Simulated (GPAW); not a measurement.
# CdS (Hawleyite, F-43m): the S K absorption edge

Aim: the dependence of the S K near-edge features of CdS (Hawleyite, F-43m) on volume.

Calculated with GPAW 26.7.0; X-ray absorption from dipole matrix elements to empty bands, plane-wave PAW PBE.

### 1. Set-up

It takes space group F-43m (No. 216, cubic). Conventional cell: a = 5.833 Å, b = 5.833 Å, c = 5.833 Å, α = 90.00°, β = 90.00°, γ = 90.00°. Nearest to Cd lie 4 S at 2.53 Å. Nearest to S lie 4 Cd at 2.53 Å. Farther neighbours and most contacts between anions are not listed.

### 2. The field without a hole

The ground state comes first: it tells whether the system has a gap, which decides how the excited electron is treated.

scf.py reads:

```python
import numpy as np
from ase import Atoms
from ase.parallel import parprint, paropen
from gpaw import GPAW, PW, FermiDirac, Mixer, MixerDif, setup_paths
from gpaw.test import gen
setup_paths.insert(0, '.')
gen('S', name='nch1s', xcname='PBE', corehole=(1, 0, 0), write_xml=True)
from gpaw.mpi import world
world.barrier()

atoms = Atoms('CdS',
    cell=[[0, 2.9165, 2.9165],
     [2.9165, 0, 2.9165],
     [2.9165, 2.9165, 0]],
    scaled_positions=[[0, 0, 0],
     [0.75, 0.75, 0.75]],
    pbc=True)
atoms.calc = calc = GPAW(legacy_gpaw=True, mode=PW(430), xc='PBE', setups={1: 'nch1s'},
    kpts={'size': (7, 7, 7), 'gamma': True}, occupations=FermiDirac(0.05),
    charge=0, mixer=Mixer(0.1, 5, 50), maxiter=150,
    convergence={'density': 0.0001}, txt='scf.txt')
energy = atoms.get_potential_energy() + calc.get_reference_energy()
ef = calc.get_fermi_level()
out = dict(energy=energy, fermi=ef, forces=atoms.get_forces().tolist())
parprint(f'all-electron energy {energy:.4f} eV, Fermi level {ef:.4f} eV')
ev = np.array([[calc.get_eigenvalues(k, s) for k in range(len(calc.get_ibz_k_points()))] for s in range(calc.get_number_of_spins())])
out['homo'], out['lumo'], out['counts'] = ev[ev < ef].max(), ev[ev > ef].min(), sorted(set((ev < ef).sum((0, 2)).tolist()))
out['filled'] = (ev[:, 0] < ef).sum(1).tolist()
import json
with paropen('out.json', 'w') as f:
    json.dump(out, f)
```

On the command line:

```console
> OMP_NUM_THREADS=1 mpirun -n 2 gpaw python scf.py
```

Numbers of over 12 decimals in the logs are rounded to 6 here.

The program printed:

```text
Input parameters:
  convergence: {density: 0.0001}
  kpts: {gamma: True,
         size: (7, 7, 7)}
  maxiter: 150
  mixer: {backend: pulay,
          beta: 0.1,
          method: separate,
          nmaxold: 5,
          weight: 50}
  mode: {ecut: 430.0,
         name: pw}
  occupations: {fixmagmom: False,
                name: fermi-dirac,
                width: 0.05}
  setups: {1: nch1s}
  xc: PBE

Initialize ...

[... PAW data sets ...]

Reference energy: -163030.738536  # eV

Spin-paired calculation

[... convergence settings ...]
Symmetries present (total): 24
  [... symmetry matrices ...]

343 k-points: 7 x 7 x 7 Monkhorst-Pack grid
20 k-points in the irreducible part of the Brillouin zone
       k-points in crystal coordinates                weights
   0:     0.00000000    0.00000000    0.00000000          1/343
   1:     0.14285714    0.14285714    0.00000000          6/343
   2:     0.14285714    0.14285714    0.14285714          8/343
   3:     0.28571429    0.14285714    0.14285714         12/343
   4:     0.28571429    0.28571429    0.00000000          6/343
   5:     0.28571429    0.28571429    0.14285714         24/343
   6:     0.28571429    0.28571429    0.28571429          8/343
   7:     0.42857143   -0.28571429   -0.28571429         12/343
   8:     0.42857143    0.28571429   -0.42857143         48/343
   9:     0.42857143    0.28571429   -0.28571429         24/343
          ...
  19:     0.42857143    0.42857143    0.42857143          8/343

Wave functions: Plane wave expansion
  Cutoff energy: 430.000 eV
  Number of coefficients (min, max): 965, 1014
  Pulay-stress correction: 0.000000 eV/Ang^3 (de/decut=0.000000)
  Using FFTW library
  Wavefunction extrapolation:
    Improved wavefunction reuse through dual PAW basis

Occupation numbers: Fermi-Dirac:
  width: 0.0500  # eV

Eigensolver
   Davidson(niter=2)

Densities:
  Coarse grid: 20*20*20 grid
  Fine grid: 40*40*40 grid
  Total Charge: 0.000000

Density mixing:
  Method: separate
  Backend: pulay
  Linear mixing parameter: 0.1
  old densities: 5
  Width of damping distribution: 1.1
  Damping of long wavelength oscillations: 50

[... Hamiltonian set-up ...]
Number of atoms: 2
Number of atomic orbitals: 13
Number of bands in calculation: 13
Number of valence electrons: 18
Bands to converge: occupied

... initialized

Initializing position-dependent things.

Density initialized from atomic densities
Creating initial wave functions:
  13 bands from LCAO basis set

                     S

       Cd

Atomic positions and initial magnetic moments

Positions:
   0 Cd     0.000000    0.000000    0.000000    ( 0.0000,  0.0000,  0.0000)
   1 S      4.374750    4.374750    4.374750    ( 0.0000,  0.0000,  0.0000)

Unit cell:
           periodic     x           y           z      points  spacing
  1. axis:    yes    0.000000    2.916500    2.916500    20     0.1684
  2. axis:    yes    2.916500    0.000000    2.916500    20     0.1684
  3. axis:    yes    2.916500    2.916500    0.000000    20     0.1684

  Lengths:   4.124554   4.124554   4.124554
  Angles:   60.000000  60.000000  60.000000

Effective grid spacing dv^(1/3) = 0.1837

iter:   1    -6.772281
iter:   2    -6.565564   -1.89  -1.12
iter:   3    -6.273634   -1.40  -1.20
iter:   4    -6.270653   -3.39  -1.59
iter:   5    -6.275523c  -2.90  -1.61
iter:   6    -6.268820c  -3.70  -2.35
iter:   7    -6.266512   -3.33  -2.64
iter:   8    -6.266561c  -4.67  -3.16
iter:   9    -6.266594c  -4.59  -3.16
iter:  10    -6.266540c  -5.33  -3.51
iter:  11    -6.266540c  -6.87  -4.30c
iter:  12    -6.266541c  -7.51c -4.32c

Converged after 12 iterations.

Dipole moment: (2.635202, 2.635202, 2.635202) |e|*Ang

Energy contributions relative to reference atoms: (reference = -163030.738536)

Kinetic:        +19.458680
Potential:      -17.544129
External:        +0.000000
XC:              -8.343879
Entropy (-ST):   -0.000000
Local:           +0.162787
SIC:             +0.000000
--------------------------
Free energy:     -6.266541
Extrapolated:    -6.266541

Showing only first 2 kpts
 Kpt  Band  Eigenvalues  Occupancy
  0     7      3.60319    1.99999
  0     8      3.60319    1.99999
  0     9      4.72891    0.00005
  0    10     10.09311    0.00000

  1     7      3.18526    2.00000
  1     8      3.18526    2.00000
  1     9      6.07521    0.00000
  1    10      9.27246    0.00000

Fermi level: 4.19930

Gap: 1.126 eV
Transition (v -> c):
  (s=0, k=0, n=8, [0.00, 0.00, 0.00]) -> (s=0, k=0, n=9, [0.00, 0.00, 0.00])
No difference between direct/indirect transitions

Forces in eV/Ang:
  0 Cd   -0.00000    0.00000   -0.00000
  1 S    -0.00000   -0.00000   -0.00000
Scalar-relativistic atomic PBE calculation for S (Sulfur, Z=16)
Core hole in 1s state (1s occupation: 2.0)
450 radial gridpoints.
|------------------------------------------------|
|------------------------------------------------|
[... the atom generator's iteration count ...]

Energy contributions:
-------------------------
Kinetic:     +400.475044
XC:           -25.464799
Potential:   -774.020431
-------------------------
Total:       -399.010186

state      eigenvalue         ekin         rmax
-----------------------------------------------
1s^2.0 :   -88.400017   122.217219        0.063
2s^2.0 :    -7.779192    18.562705        0.388
2p^6.0 :    -5.751522    17.633089        0.326
3s^2.0 :    -0.634076     2.729428        1.412
3p^4.0 :    -0.257545     1.914451        1.605
-----------------------------------------------
(units: Bohr and Hartree)

Generating PAW setup
Kinetic energy of the core from tauc = 388.45302198035
Cutoffs:
rc(s)=1.840
rc(p)=1.850
rc(d)=1.700
rc(vbar)=1.720
rc(comp)=1.430
rc(nct)=1.850

Kinetic energy of the core states: 387.358382
Charge: 0.0
Core electrons: 10.0
Valence electrons: 6.0
Pseudo-core charge: 0.058697
Shape function alpha=4.890
Pseudo-electron charge 6.443685
state    eigenvalue         norm
--------------------------------
3s(2) :    -0.634076     1.192540
*s    :     0.365924
3p(4) :    -0.257545     0.999977
*p    :     0.742455
*d    :     0.000000
--------------------------------

Diagonalizing with gridspacing h=0.050

state   all-electron     PAW
-------------------------------
3s:      -0.634076    -0.634693
3p:      -0.257545    -0.257957
*d:                    0.042231
*f:                    0.074234
-------------------------------
all-electron energy -163037.0051 eV, Fermi level 4.1993 eV
```

Run time: 4.8 s. Hardware: 2 MPI ranks of Arm Neoverse V1, shared host; peak memory 0.16 GiB.

The mesh shows a gap of 1.13 eV, so the hole is first treated in a charged cell, without the excited electron.

### 3. Reference energy of the supercell

The photon energy needs a difference of total energies, so the cell and mesh of the coming hole run are first run without a hole.

scf.py: that of step 2 with these lines changed.

```diff
@@ -10,11 +10,17 @@
 
-atoms = Atoms('CdS',
-    cell=[[0, 2.9165, 2.9165],
-     [2.9165, 0, 2.9165],
-     [2.9165, 2.9165, 0]],
+atoms = Atoms('Cd4S4',
+    cell=[[0, -5.833, 0],
+     [-5.833, 0, 0],
+     [0, 0, -5.833]],
     scaled_positions=[[0, 0, 0],
-     [0.75, 0.75, 0.75]],
+     [0.5, 0, 0.5],
+     [0, 0.5, 0.5],
+     [0.5, 0.5, 0],
+     [0.25, 0.25, 0.25],
+     [0.75, 0.25, 0.75],
+     [0.25, 0.75, 0.75],
+     [0.75, 0.75, 0.25]],
     pbc=True)
-atoms.calc = calc = GPAW(legacy_gpaw=True, mode=PW(430), xc='PBE', setups={1: 'nch1s'},
-    kpts={'size': (7, 7, 7), 'gamma': True}, occupations=FermiDirac(0.05),
+atoms.calc = calc = GPAW(legacy_gpaw=True, mode=PW(430), xc='PBE', setups={4: 'nch1s'},
+    kpts={'size': (3, 3, 3), 'gamma': True}, occupations=FermiDirac(0.02),
     charge=0, mixer=Mixer(0.1, 5, 50), maxiter=150,
```

The program printed:

```text
Input parameters:
  convergence: {density: 0.0001}
  kpts: {gamma: True,
         size: (3, 3, 3)}
  maxiter: 150
  mixer: {backend: pulay,
          beta: 0.1,
          method: separate,
          nmaxold: 5,
          weight: 50}
  mode: {ecut: 430.0,
         name: pw}
  occupations: {fixmagmom: False,
                name: fermi-dirac,
                width: 0.02}
  setups: {4: nch1s}
  xc: PBE

Initialize ...

[...]
3s(2) :    -0.634076     1.192540
*s    :     0.365924
3p(4) :    -0.257545     0.999977
*p    :     0.742455
*d    :     0.000000
--------------------------------

Diagonalizing with gridspacing h=0.050

state   all-electron     PAW
-------------------------------
3s:      -0.634076    -0.634693
3p:      -0.257545    -0.257957
*d:                    0.042231
*f:                    0.074234
-------------------------------
all-electron energy -652148.0127 eV, Fermi level 4.0416 eV
[key lines of the parts left out:]
Converged after 12 iterations.
Dipole moment: (0.000027, 0.000027, 0.000027) |e|*Ang
Free energy:    -25.059496
Fermi level: 4.04162
```

The job ended after 14 s (2 MPI ranks; peak memory 0.22 GiB).

Reference energy: -652148.013 eV with the cores included.

(Continued in part 2 of 3.)

[Banner, clock and machine lines of the logs are left out without a mark of their own.]

[Logs are printed without paths, hosts, clocks, repeated set-up lines and the standing remarks that a program may print on its own settings, such as how far it seeks lower states.]

[Hosts, paths, dates, database ids (printed as entryN), source tags and the programs' standing remarks are cut or masked in the printed files.]

[Lists of maxima count a maximum above −3 eV only where it reaches 4 % of the highest in the window and stands out from its surroundings by 2 % of it (1.5 % where it reaches 55 %); shoulders and weaker maxima are passed over, and of the rest the first, up to two pre-edge ones and the few strongest are named.]
